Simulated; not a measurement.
**KMgF3: what the settings do to the optical spectrum**

Aim: to see which settings the spectrum of KMgF3 depends on, and what each costs.

Main program and level: unnamed code; DFT, r2SCAN, plane-wave PAW, default files, scalar-relativistic, independent-particle optical response without local fields.

## 1. The starting structure

Symmetry: Pm-3m, No. 221, cubic system. The conventional cell has a = 3.986 Å, b = 3.986 Å, c = 3.986 Å, α = 90.00°, β = 90.00°, γ = 90.00°. Nearest to K lie 12 F at 2.82 Å. Nearest to Mg lie 6 F at 1.99 Å. F has 2 Mg at 1.99 Å and 4 K at 2.82 Å nearest. Farther neighbours and most contacts between anions are not listed.

## 2. Spectrum

With the density converged, the vertical transitions are summed over the zone.

input.yaml reads:

```yaml
crystal:
  lattice:
    - [3.9859, 0.0, 0.0]
    - [0.0, 3.9859, 0.0]
    - [0.0, 0.0, 3.9859]
  atoms:
    - { symbol: K, position: [0.5, 0.5, 0.5] }
    - { symbol: Mg, position: [0.0, 0.0, 0.0] }
    - { symbol: F, position: [0.0, 0.0, 0.5] }
    - { symbol: F, position: [0.0, 0.5, 0.0] }
    - { symbol: F, position: [0.5, 0.0, 0.0] }
kpoints:
  mp_grid: { grid: [6, 6, 6] }
scf:
  occupations: { method: fixed }
hamiltonian:
  xc: r2scan
  pseudopotentials: { kind: paw }
output:
  optics:
    e_range: [0, 14]
    de: 0.05
    sigma: 0.1
    nscf_kmesh: { grid: [6, 6, 6] }
    bands: { spectra_wanted_up_to: 14 }
```

Launch:

```sh
$ dft run input.yaml --threads 4 --pin off --max-ram 8192MiB --backend cpu --events-out ev --progress --plain --runs-dir out
```

Numbers of over 12 decimals in the logs are rounded to 6 here.

Log:

```text
[...]
Crystal: 5 atoms, lattice volume = 63.326 Å³
Basis set: ecut = 500 eV, 1575 PW (Γ), exchange–correlation on 120×120×120 points (64 copies of the dense FFT grid, shifted against one another)
Bands: 25, of which v1, the nominal top of the filled ones, is band 20 counted from 1 (19 counted from 0)
[...]
Space group: Pm-3m (ITA 221), of the structure as read, at distance tolerance 4.0e-5 Å
k-points: 20 of 216
[...]
preconditioner: auto → Resta (q_TF=auto, 2.527 Å⁻¹)  ε∞=2.6  [insulator: Δε(μ)=8.456 eV  Ē_g=20.627 eV  n_scr=18 (ndim 8)  ℏωp=26.4 eV  f_vac=0.037  ε∞_Penn≈2.6]
[...]
SCF 1 converged in 9 iterations: F = -5907.338913 eV  dr2 = 4.31e-13
[...]
SCF converged after 9 iterations
Free energy (F): -5907.338913 eV
[...]
Fermi energy:    2.228556 eV
[...]
(head of the table of spectra)
# eps_inf(xx yy zz) = 2.062236 2.062236 2.062236
# eps_inf_bands = all
# eps_inf_summed_bands(xx yy zz) = 1.922943 1.922943 1.922943
# eps_inf_completed(xx yy zz) = 2.062236 2.062236 2.062236
# k_sum = mesh_cells
# eps2_relative_error = 0.0009
# eps_inf_relative_error = 0.0054
# f_sum_n_eff(xx yy zz) = 15.259186 15.259186 15.259186 of n_electrons = 40.000000
# f_sum_n_eff_momentum_only(xx yy zz) = 13.641141 13.641141 13.641141
# n_bands = 39
# n_bands_set_by = photon_energy
# valid_up_to_ev = 25.184241
# evaluated_top_ev = 101.950000
# all_electron_strengths = true
# band_completion = completed
# lanczos_steps = 8
# wanted_up_to_ev = 14.000000
# change_inside_cells = 0.0004 (estimated)
```

Run time: 24 s. Hardware: 4 threads of Intel Xeon at 2.50GHz (Skylake/Cascade Lake), shared host; peak memory 0.83 GiB.

Numbers from this step:

```
electronic dielectric constant ε∞, mean over x, y and z (by symmetry where fewer were run) : 2.062
absorption onset, first axis (α over 10⁴ cm⁻¹, or the direct gap if that lies higher)      : 8.583 eV
main peak of Im epsilon, first axis                                                        : 12.40 eV
least direct gap on the mesh                                                               : 8.583 eV
bands summed                                                                               : 39
spectra valid up to                                                                        : 25.18 eV
program's estimate of the k-sum error in Im epsilon                                        : 0.09 %
electrons in the f-sum                                                                     : 15.26
```

Im ε, any direction against photon energy; read off at these points:

photon energy (eV), Im ε, any direction and a bar:
```
     8.00       0.00 
     8.50       0.01 
     9.00       0.30 ###
     9.50       0.43 #####
    10.00       0.52 ######
    10.50       0.60 #######
    11.00       0.69 ########
    11.50       1.27 ##############
    12.00       2.00 ######################
    12.40       2.74 ##############################
    12.50       2.61 #############################
    13.00       1.15 #############
    13.50       1.01 ###########
    14.00       1.57 #################
```

The Im ε, any direction has its highest peak at 12.4 eV. 

## 3. Scissors of 0.4 eV

A scissors shift moves all empty bands up rigidly, as a cheap stand-in for the quasiparticle correction.

input.yaml, as its differences from that of step 2:

```diff
@@ -23,2 +23,3 @@
     sigma: 0.1
+    scissors: 0.4
     nscf_kmesh: { grid: [6, 6, 6] }
```

Log:

```text
[...]
Crystal: 5 atoms, lattice volume = 63.326 Å³
Basis set: ecut = 500 eV, 1575 PW (Γ), exchange–correlation on 120×120×120 points (64 copies of the dense FFT grid, shifted against one another)
Bands: 25, of which v1, the nominal top of the filled ones, is band 20 counted from 1 (19 counted from 0)
[...]
k-points: 20 of 216
[...]
SCF 1 converged in 9 iterations: F = -5907.338913 eV  dr2 = 4.31e-13
[...]
SCF converged after 9 iterations
Free energy (F): -5907.338913 eV
[...]
Fermi energy:    2.228556 eV
[...]
(head of the table of spectra)
# eps_inf(xx yy zz) = 2.039825 2.039825 2.039825
# eps_inf_bands = all
# eps_inf_summed_bands(xx yy zz) = 1.892776 1.892776 1.892776
# eps_inf_completed(xx yy zz) = 2.039825 2.039825 2.039825
# k_sum = mesh_cells
# eps2_relative_error = 0.0010
# eps_inf_relative_error = 0.0046
# f_sum_n_eff(xx yy zz) = 14.921951 14.921951 14.921951 of n_electrons = 40.000000
# f_sum_n_eff_momentum_only(xx yy zz) = 13.404193 13.404193 13.404193
# n_bands = 38
# n_bands_set_by = photon_energy
# valid_up_to_ev = 24.866109
# evaluated_top_ev = 102.150000
# all_electron_strengths = true
# band_completion = completed
# lanczos_steps = 9
# wanted_up_to_ev = 14.000000
# change_inside_cells = 0.0004 (estimated)
```

It took 24 s on 4 threads; peak memory 0.82 GiB; 85 s of CPU time.

Read-outs, printed or worked out from the files:

| Property | Result |
| --- | --- |
| electronic dielectric constant ε∞, mean over x, y and z (by symmetry where fewer were run) | 2.040 |
| absorption onset, first axis (α over 10⁴ cm⁻¹, or the direct gap if that lies higher) | 8.983 eV |
| main peak of Im epsilon, first axis | 12.80 eV |
| least direct gap on the mesh | 8.983 eV |
| bands summed | 38 |
| spectra valid up to | 24.87 eV |
| program's estimate of the k-sum error in Im epsilon | 0.1 % |
| electrons in the f-sum | 14.92 |

The runs together. Im ε against photon energy; read off at these points:

```csv
photon energy (eV),base run,scissors of 0.4 eV
8.00,0,0
8.50,0.00981,0
9.00,0.304,0.0675
9.50,0.430,0.335
10.00,0.517,0.449
10.50,0.596,0.533
11.00,0.691,0.612
11.50,1.27,0.716
12.00,2.00,1.68
12.40,2.74,2.00
12.50,2.61,2.20
12.80,1.65,2.74
13.00,1.15,2.41
13.50,1.01,1.12
14.00,1.57,1.04
```

ε∞ goes from 2.06 to 2.04, the least direct gap goes from 8.58 to 8.98 eV, the onset goes from 8.58 to 8.98 eV and the main peak goes from 12.4 to 12.8 eV, at about the same cost.

## 4. Scissors of 0.8 eV

input.yaml, as its differences from that of step 3:

```diff
@@ -23,3 +23,3 @@
     sigma: 0.1
-    scissors: 0.4
+    scissors: 0.8
     nscf_kmesh: { grid: [6, 6, 6] }
```

Log:

```text
[...]
Crystal: 5 atoms, lattice volume = 63.326 Å³
Basis set: ecut = 500 eV, 1575 PW (Γ), exchange–correlation on 120×120×120 points (64 copies of the dense FFT grid, shifted against one another)
Bands: 25, of which v1, the nominal top of the filled ones, is band 20 counted from 1 (19 counted from 0)
[...]
k-points: 20 of 216
[...]
SCF 1 converged in 9 iterations: F = -5907.338913 eV  dr2 = 4.31e-13
[...]
SCF converged after 9 iterations
Free energy (F): -5907.338913 eV
[...]
Fermi energy:    2.228556 eV
[...]
(head of the table of spectra)
# eps_inf(xx yy zz) = 2.017657 2.017657 2.017657
# eps_inf_bands = all
# eps_inf_summed_bands(xx yy zz) = 1.871956 1.871956 1.871956
# eps_inf_completed(xx yy zz) = 2.017657 2.017657 2.017657
# k_sum = mesh_cells
# eps2_relative_error = 0.0010
# eps_inf_relative_error = 0.0046
# f_sum_n_eff(xx yy zz) = 14.921951 14.921951 14.921951 of n_electrons = 40.000000
# f_sum_n_eff_momentum_only(xx yy zz) = 13.404193 13.404193 13.404193
# n_bands = 38
# n_bands_set_by = photon_energy
# valid_up_to_ev = 25.266109
# evaluated_top_ev = 102.550000
# all_electron_strengths = true
# band_completion = completed
# lanczos_steps = 9
# wanted_up_to_ev = 14.000000
# change_inside_cells = 0.0004 (estimated)
```

Run time: 25 s. Hardware: 4 threads; peak memory 0.83 GiB.

This step gave:

| Quantity | Value |
| --- | --- |
| electronic dielectric constant ε∞, mean over x, y and z (by symmetry where fewer were run) | 2.018 |
| absorption onset, first axis (α over 10⁴ cm⁻¹, or the direct gap if that lies higher) | 9.383 eV |
| main peak of Im epsilon, first axis | 13.20 eV |
| least direct gap on the mesh | 9.383 eV |
| spectra valid up to | 25.27 eV |

The runs together. Im ε against photon energy; read off at these points:

```
photon energy (eV)  base run  scissors of 0.8 eV
              8.00         0                   0
              8.50   0.00981                   0
              9.00     0.304                   0
              9.50     0.430               0.157
             10.00     0.517               0.362
             10.50     0.596               0.467
             11.00     0.691               0.548
             11.50      1.27               0.630
             12.00      2.00               0.749
             12.40      2.74                1.68
             12.50      2.61                1.98
             13.00      1.15                2.45
             13.20     0.991                2.74
             13.50      1.01                2.09
             14.00      1.57               0.991
```

ε∞ goes from 2.06 to 2.02, the least direct gap goes from 8.58 to 9.38 eV and the onset goes from 8.58 to 9.38 eV, at about the same cost.

## 5. Scissors of 1.2 eV

input.yaml, as its differences from that of step 4:

```diff
@@ -23,3 +23,3 @@
     sigma: 0.1
-    scissors: 0.8
+    scissors: 1.2
     nscf_kmesh: { grid: [6, 6, 6] }
```

Log:

```text
[...]
Crystal: 5 atoms, lattice volume = 63.326 Å³
Basis set: ecut = 500 eV, 1575 PW (Γ), exchange–correlation on 120×120×120 points (64 copies of the dense FFT grid, shifted against one another)
Bands: 25, of which v1, the nominal top of the filled ones, is band 20 counted from 1 (19 counted from 0)
[...]
k-points: 20 of 216
[...]
SCF 1 converged in 9 iterations: F = -5907.338913 eV  dr2 = 4.31e-13
[...]
SCF converged after 9 iterations
Free energy (F): -5907.338913 eV
[...]
Fermi energy:    2.228556 eV
[...]
(head of the table of spectra)
# eps_inf(xx yy zz) = 1.995244 1.995244 1.995244
# eps_inf_bands = all
# eps_inf_summed_bands(xx yy zz) = 1.840129 1.840129 1.840129
# eps_inf_completed(xx yy zz) = 1.995244 1.995244 1.995244
# k_sum = mesh_cells
# eps2_relative_error = 0.0011
# eps_inf_relative_error = 0.0046
# f_sum_n_eff(xx yy zz) = 14.443056 14.443056 14.443056 of n_electrons = 40.000000
# f_sum_n_eff_momentum_only(xx yy zz) = 13.082793 13.082793 13.082793
# n_bands = 37
# n_bands_set_by = photon_energy
# valid_up_to_ev = 24.920078
# evaluated_top_ev = 101.400000
# all_electron_strengths = true
# band_completion = completed
# lanczos_steps = 9
# wanted_up_to_ev = 14.000000
# change_inside_cells = 0.0002 (estimated)
```

Elapsed: 23 s, on 4 threads; peak memory 0.81 GiB.

This step gave:

| Property | Result |
| --- | --- |
| electronic dielectric constant ε∞, mean over x, y and z (by symmetry where fewer were run) | 1.995 |
| absorption onset, first axis (α over 10⁴ cm⁻¹, or the direct gap if that lies higher) | 9.783 eV |
| main peak of Im epsilon, first axis | 13.60 eV |
| least direct gap on the mesh | 9.783 eV |
| bands summed | 37 |
| spectra valid up to | 24.92 eV |
| program's estimate of the k-sum error in Im epsilon | 0.11 % |
| electrons in the f-sum | 14.44 |

The Im ε has structure finer than the step of the table below, so its rows give means over 0.5 eV, whole bins alone (the curve runs from 0 to 14 eV). Peaks (eV: height): base run 12.40: 2.74; scissors of 1.2 eV 13.60: 2.74.

The runs together. The Im ε by photon energy; means over each step:

```
photon energy (eV)  base run  scissors of 1.2 eV
               8.0         0                   0
               8.5    0.0478                   0
               9.0     0.297                   0
               9.5     0.428             0.00276
              10.0     0.517               0.203
              10.5     0.596               0.384
              11.0     0.695               0.484
              11.5      1.34               0.564
              12.0      2.14               0.650
              12.5      2.49               0.903
              13.0      1.25                1.94
              13.5     0.991                2.52
```

ε∞ goes from 2.06 to 2.00, the least direct gap goes from 8.58 to 9.78 eV and the onset goes from 8.58 to 9.78 eV, at about the same cost.

## 6. Scissors of 1.6 eV

The gap is opened by hand; the transitions move up and the static response falls.

input.yaml, as its differences from that of step 5:

```diff
@@ -23,3 +23,3 @@
     sigma: 0.1
-    scissors: 1.2
+    scissors: 1.6
     nscf_kmesh: { grid: [6, 6, 6] }
```

Log:

```text
[...]
Crystal: 5 atoms, lattice volume = 63.326 Å³
Basis set: ecut = 500 eV, 1575 PW (Γ), exchange–correlation on 120×120×120 points (64 copies of the dense FFT grid, shifted against one another)
Bands: 25, of which v1, the nominal top of the filled ones, is band 20 counted from 1 (19 counted from 0)
[...]
k-points: 20 of 216
[...]
SCF 1 converged in 9 iterations: F = -5907.338913 eV  dr2 = 4.31e-13
[...]
SCF converged after 9 iterations
Free energy (F): -5907.338913 eV
[...]
Fermi energy:    2.228556 eV
[...]
(head of the table of spectra)
# eps_inf(xx yy zz) = 1.974883 1.974883 1.974883
# eps_inf_bands = all
# eps_inf_summed_bands(xx yy zz) = 1.809042 1.809042 1.809042
# eps_inf_completed(xx yy zz) = 1.974883 1.974883 1.974883
# k_sum = mesh_cells
# eps2_relative_error = 0.0012
# eps_inf_relative_error = 0.0066
# f_sum_n_eff(xx yy zz) = 13.988843 13.988843 13.988843 of n_electrons = 40.000000
# f_sum_n_eff_momentum_only(xx yy zz) = 12.760786 12.760786 12.760786
# n_bands = 36
# n_bands_set_by = photon_energy
# valid_up_to_ev = 25.048602
# evaluated_top_ev = 101.550000
# all_electron_strengths = true
# band_completion = completed
# lanczos_steps = 8
# wanted_up_to_ev = 14.000000
# change_inside_cells = 0.0003 (estimated)
```

Wall time 21 s (4 threads); peak memory 0.82 GiB; 75 s of CPU time.

Read-outs, printed or worked out from the files:

* electronic dielectric constant ε∞, mean over x, y and z (by symmetry where fewer were run): 1.975
* absorption onset, first axis (α over 10⁴ cm⁻¹, or the direct gap if that lies higher): 10.18 eV
* least direct gap on the mesh: 10.18 eV
* bands summed: 36
* spectra valid up to: 25.05 eV
* program's estimate of the k-sum error in Im epsilon: 0.12 %
* electrons in the f-sum: 13.99

The runs together. The Im ε by photon energy; read off at these points:

```
photon energy (eV)  base run  scissors of 1.6 eV
              8.00         0                   0
              8.50   0.00981                   0
              9.00     0.304                   0
              9.50     0.430                   0
             10.00     0.517              3.1e-4
             10.50     0.596               0.267
             11.00     0.691               0.409
             11.50      1.27               0.501
             12.00      2.00               0.580
             12.40      2.74               0.649
             12.50      2.61               0.669
             13.00      1.15               0.950
             13.50      1.01                1.99
             14.00      1.57                2.74
```

ε∞ goes from 2.06 to 1.97, the least direct gap goes from 8.58 to 10.2 eV and the onset goes from 8.58 to 10.2 eV, at about the same cost.

## 7. Scissors of 2 eV

input.yaml, as its differences from that of step 6:

```diff
@@ -23,3 +23,3 @@
     sigma: 0.1
-    scissors: 1.6
+    scissors: 2.0
     nscf_kmesh: { grid: [6, 6, 6] }
```

Log:

```text
[...]
Crystal: 5 atoms, lattice volume = 63.326 Å³
Basis set: ecut = 500 eV, 1575 PW (Γ), exchange–correlation on 120×120×120 points (64 copies of the dense FFT grid, shifted against one another)
Bands: 25, of which v1, the nominal top of the filled ones, is band 20 counted from 1 (19 counted from 0)
[...]
k-points: 20 of 216
[...]
SCF 1 converged in 9 iterations: F = -5907.338913 eV  dr2 = 4.31e-13
[...]
SCF converged after 9 iterations
Free energy (F): -5907.338913 eV
[...]
Fermi energy:    2.228556 eV
[...]
(head of the table of spectra)
# eps_inf(xx yy zz) = 1.955673 1.955673 1.955673
# eps_inf_bands = all
# eps_inf_summed_bands(xx yy zz) = 1.791414 1.791414 1.791414
# eps_inf_completed(xx yy zz) = 1.955673 1.955673 1.955673
# k_sum = mesh_cells
# eps2_relative_error = 0.0012
# eps_inf_relative_error = 0.0066
# f_sum_n_eff(xx yy zz) = 13.988843 13.988843 13.988843 of n_electrons = 40.000000
# f_sum_n_eff_momentum_only(xx yy zz) = 12.760786 12.760786 12.760786
# n_bands = 36
# n_bands_set_by = photon_energy
# valid_up_to_ev = 25.448602
# evaluated_top_ev = 101.950000
# all_electron_strengths = true
# band_completion = completed
# lanczos_steps = 8
# wanted_up_to_ev = 14.000000
# change_inside_cells = 0.0003 (estimated)
```

It took 22 s on 4 threads; peak memory 0.8 GiB.

Read-outs, printed or worked out from the files:

| Property | Result |
| --- | --- |
| electronic dielectric constant ε∞, mean over x, y and z (by symmetry where fewer were run) | 1.956 |
| absorption onset, first axis (α over 10⁴ cm⁻¹, or the direct gap if that lies higher) | 10.58 eV |
| least direct gap on the mesh | 10.58 eV |
| spectra valid up to | 25.45 eV |

The runs together. Table of Im ε by photon energy; read off at these points:

```csv
photon energy (eV),base run,scissors of 2 eV
8.00,0,0
8.50,0.00981,0
9.00,0.304,0
9.50,0.430,0
10.00,0.517,0
10.50,0.596,0.00982
11.00,0.691,0.304
11.50,1.27,0.430
12.00,2.00,0.517
12.40,2.74,0.580
12.50,2.61,0.596
13.00,1.15,0.691
13.50,1.01,1.27
14.00,1.57,2.00
```

ε∞ goes from 2.06 to 1.96, the least direct gap goes from 8.58 to 10.6 eV and the onset goes from 8.58 to 10.6 eV, at about the same cost.

## 8. The ladder

Times are for 4 threads of Intel Xeon at 2.50GHz (Skylake/Cascade Lake), shared host. The series side by side:

```csv
no.,run,"absorption onset, first axis (α over 10⁴ cm⁻¹, or the direct gap if that lies higher) (eV)","electronic dielectric constant ε∞, mean over x, y and z (by symmetry where fewer were run)",time,memory (GiB)
1,spectrum,8.583,2.062,24 s,0.83
2,scissors of 0.4 eV,8.983,2.040,24 s,0.82
3,scissors of 0.8 eV,9.383,2.018,25 s,0.83
4,scissors of 1.2 eV,9.783,1.995,23 s,0.81
5,scissors of 1.6 eV,10.18,1.975,21 s,0.82
6,scissors of 2 eV,10.58,1.956,22 s,0.80
```

## 9. Outcome

* electronic dielectric constant ε∞, mean over x, y and z (by symmetry where fewer were run) (independent particles): 2.06
* absorption onset, first axis (α over 10⁴ cm⁻¹, or the direct gap if that lies higher): 8.58 eV
* main peak of Im epsilon, first axis: 12.4 eV

In words: ε∞ moves most in “scissors of 2 eV” (-5 %), “scissors of 1.6 eV” (-4 %) and “scissors of 1.2 eV” (-3 %). Absorption passes 10⁴ cm⁻¹ from the direct gap on, 8.58 eV, in the ultraviolet, so the visible is passed. Across the runs of step 8 the absorption onset, first axis (α over 10⁴ cm⁻¹, or the direct gap if that lies higher) runs from 8.58 eV (spectrum) to 10.6 eV (scissors of 2 eV). Excitons and phonon-assisted transitions are missing, and so are local fields; r2SCAN gaps are as a rule too small, which pulls the onset down and ε∞ up. In the base run ε includes the program's bounded estimate of what the bands above those summed add.

[Logs are printed without paths, hosts, clocks, repeated set-up lines and the standing remarks that a program may print on its own settings, such as how far it seeks lower states.]

[Hosts, paths, dates, database ids (printed as entryN), source tags and the programs' standing remarks are cut or masked in the printed files.]
